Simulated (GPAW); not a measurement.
Consider VInO4 (Cmcm).

```cif
data_structure
_symmetry_space_group_name_H-M 'P 1'
_symmetry_Int_Tables_number 1
_cell_length_a 5.1527
_cell_length_b 5.1527
_cell_length_c 6.5920
_cell_angle_alpha 90.000
_cell_angle_beta 90.000
_cell_angle_gamma 111.969
_cell_volume 162.31
loop_
_atom_site_label
_atom_site_type_symbol
_atom_site_fract_x
_atom_site_fract_y
_atom_site_fract_z
_atom_site_occupancy
In1 In 0.00000 0.00000 0.50000 1
In2 In 0.00000 0.00000 0.00000 1
V3 V 0.36258 0.63742 0.75000 1
V4 V 0.63742 0.36258 0.25000 1
O5 O 0.26200 0.21940 0.25000 1
O6 O 0.73800 0.78060 0.75000 1
O7 O 0.21940 0.26200 0.75000 1
O8 O 0.78060 0.73800 0.25000 1
O9 O 0.74970 0.25030 0.45660 1
O10 O 0.25030 0.74970 0.95660 1
O11 O 0.25030 0.74970 0.54340 1
O12 O 0.74970 0.25030 0.04340 1
```

Absorber: atom 3, with 2 O at 1.67 Å and 2 O at 1.79 Å (distorted tetrahedral, site symmetry m2m). Method: GPAW, LDA + U (V 4 eV), full core hole (charged cell), 12-atom cell with 5.2 Å between holes, 3×3×3 k points, dipole transitions, Gaussian full width 1.01 eV up to 4 eV, rising linearly to 3.5 eV at 25 eV.

Q: Where do the maxima of the V K edge fall?

Main maxima up to 30 eV above the zero (height): 1.5 eV (3.49), 5.2 eV (0.32) and 19.7 eV (2.52). A K edge sees empty p states, which here mix into the lowest empty bands, so that weight starts at the zero. The total-energy difference plus the lowest empty eigenvalue puts the zero at 5448.25 eV. The tabulated edge of the element is 5465 eV. The functional and the charged cell's background leave an error in such absolute values: in the free atom LDA prices this hole 14.0 eV below PBE (computed apart), and PBE is itself good to a few eV.

The V K spectrum (energy from the lowest empty level; intensity scaled to a mean of 1 over the first 20 eV; polarised curves are means over the symmetry-equivalent atoms):

| E (eV) | isotropic | ε ∥ x | ε ∥ y | ε ∥ z |
| --- | --- | --- | --- | --- |
| -2.0 | 0.00 | 0.00 | 0.00 | 0.00 |
| -1.5 | 0.00 | 0.00 | 0.00 | 0.00 |
| -1.0 | 0.00 | 0.00 | 0.00 | 0.00 |
| -0.5 | 0.02 | 0.01 | 0.03 | 0.02 |
| 0.0 | 0.11 | 0.11 | 0.16 | 0.06 |
| 0.5 | 0.60 | 0.59 | 0.85 | 0.37 |
| 1.0 | 2.18 | 1.38 | 2.48 | 2.68 |
| 1.5 | 3.49 | 1.48 | 3.10 | 5.89 |
| 2.0 | 1.82 | 0.59 | 1.35 | 3.52 |
| 2.5 | 0.38 | 0.15 | 0.32 | 0.66 |
| 3.0 | 0.18 | 0.12 | 0.21 | 0.21 |
| 3.5 | 0.12 | 0.09 | 0.12 | 0.16 |
| 4.0 | 0.11 | 0.10 | 0.11 | 0.12 |
| 4.5 | 0.19 | 0.17 | 0.22 | 0.17 |
| 5.0 | 0.30 | 0.24 | 0.29 | 0.38 |
| 5.5 | 0.29 | 0.20 | 0.18 | 0.50 |
| 6.0 | 0.17 | 0.13 | 0.07 | 0.30 |
| 6.5 | 0.09 | 0.10 | 0.06 | 0.10 |
| 7.0 | 0.11 | 0.10 | 0.12 | 0.11 |
| 7.5 | 0.20 | 0.14 | 0.24 | 0.21 |
| 8.0 | 0.32 | 0.26 | 0.37 | 0.32 |
| 8.5 | 0.42 | 0.41 | 0.46 | 0.39 |
| 9.0 | 0.46 | 0.49 | 0.49 | 0.40 |
| 9.5 | 0.46 | 0.49 | 0.53 | 0.37 |
| 10.0 | 0.51 | 0.51 | 0.65 | 0.36 |
| 10.5 | 0.61 | 0.64 | 0.80 | 0.40 |
| 11.0 | 0.70 | 0.78 | 0.87 | 0.46 |
| 11.5 | 0.72 | 0.83 | 0.84 | 0.50 |
| 12.0 | 0.71 | 0.85 | 0.81 | 0.48 |
| 12.5 | 0.77 | 0.99 | 0.88 | 0.45 |
| 13.0 | 0.93 | 1.27 | 1.03 | 0.48 |
| 13.5 | 1.11 | 1.57 | 1.19 | 0.58 |
| 14.0 | 1.24 | 1.67 | 1.31 | 0.73 |
| 14.5 | 1.26 | 1.54 | 1.37 | 0.87 |
| 15.0 | 1.24 | 1.29 | 1.43 | 1.00 |
| 15.5 | 1.25 | 1.13 | 1.48 | 1.15 |
| 16.0 | 1.35 | 1.18 | 1.53 | 1.35 |
| 16.5 | 1.52 | 1.39 | 1.56 | 1.60 |
| 17.0 | 1.71 | 1.67 | 1.58 | 1.89 |
| 17.5 | 1.91 | 1.95 | 1.64 | 2.13 |
| 18.0 | 2.09 | 2.23 | 1.80 | 2.25 |
| 18.5 | 2.27 | 2.54 | 2.05 | 2.22 |
| 19.0 | 2.42 | 2.87 | 2.35 | 2.06 |
| 19.5 | 2.51 | 3.15 | 2.56 | 1.83 |
| 20.0 | 2.51 | 3.31 | 2.63 | 1.59 |
| 20.5 | 2.42 | 3.32 | 2.54 | 1.40 |
| 21.0 | 2.27 | 3.18 | 2.33 | 1.29 |
| 21.5 | 2.09 | 2.93 | 2.08 | 1.25 |
| 22.0 | 1.92 | 2.63 | 1.84 | 1.28 |
| 22.5 | 1.77 | 2.33 | 1.66 | 1.34 |
| 23.0 | 1.66 | 2.05 | 1.53 | 1.40 |
| 23.5 | 1.57 | 1.81 | 1.46 | 1.44 |
| 24.0 | 1.50 | 1.61 | 1.42 | 1.48 |
| 24.5 | 1.45 | 1.44 | 1.41 | 1.51 |
| 25.0 | 1.43 | 1.30 | 1.43 | 1.55 |
| 25.5 | 1.43 | 1.21 | 1.46 | 1.63 |
| 26.0 | 1.45 | 1.16 | 1.49 | 1.71 |
| 26.5 | 1.49 | 1.15 | 1.52 | 1.78 |
| 27.0 | 1.51 | 1.17 | 1.54 | 1.82 |
| 27.5 | 1.52 | 1.20 | 1.54 | 1.81 |
| 28.0 | 1.51 | 1.25 | 1.52 | 1.75 |
| 28.5 | 1.49 | 1.32 | 1.49 | 1.67 |
| 29.0 | 1.48 | 1.40 | 1.46 | 1.58 |
| 29.5 | 1.48 | 1.49 | 1.44 | 1.51 |
| 30.0 | 1.49 | 1.59 | 1.44 | 1.46 |
| 30.5 | 1.52 | 1.68 | 1.46 | 1.43 |
| 31.0 | 1.57 | 1.78 | 1.50 | 1.42 |
| 31.5 | 1.62 | 1.85 | 1.57 | 1.44 |
| 32.0 | 1.68 | 1.92 | 1.64 | 1.49 |

The hole lies in one spin channel, while the script sums the empty states of both and takes the lower zero; where the two channels are split, this blurs and shifts the curve. Quadrupole 1s→3d transitions, which feed the pre-edge, are not in the dipole spectrum. The starting moments shrank to 0.00 μB or less, so this is hardly a magnetic state. The holes are only 5.2 Å apart, so the shape is probably not converged with cell size; no larger cell was run here. The mesh is coarse (0.44 Å⁻¹ between points), so small maxima may be mesh ripples. Lifetime broadening is put in by hand, and intensities beyond about 20 eV depend on it and on the partial waves. The structure is a published determination, not relaxed.

Wall times of the underlying runs (GPAW, LDA+U, spin-polarised, VInO4, 12 atoms, cutoff 500 eV), all on 4 MPI ranks of Intel Xeon Platinum 8559C (Emerald Rapids), shared host:

| run | k-mesh | spectrum's k-mesh | empty bands | core hole | wall time |
| --- | --- | --- | --- | --- | --- |
| SCF | 3×3×2 | – | – | – | 37 s |
| core-level spectrum | 3×3×3 | 3×3×3 | 109 | FCH | 86 s |

[Banner, clock and machine lines of the logs are left out without a mark of their own.]

[Logs are printed without paths, hosts, clocks, repeated set-up lines and the standing remarks that a program may print on its own settings, such as how far it seeks lower states.]

[Hosts, paths, dates, database ids (printed as entryN), source tags and the programs' standing remarks are cut or masked in the printed files.]

[Lists of maxima count a maximum above −3 eV only where it reaches 4 % of the highest in the window and stands out from its surroundings by 2 % of it (1.5 % where it reaches 55 %); shoulders and weaker maxima are passed over, and of the rest the first, up to two pre-edge ones and the few strongest are named.]
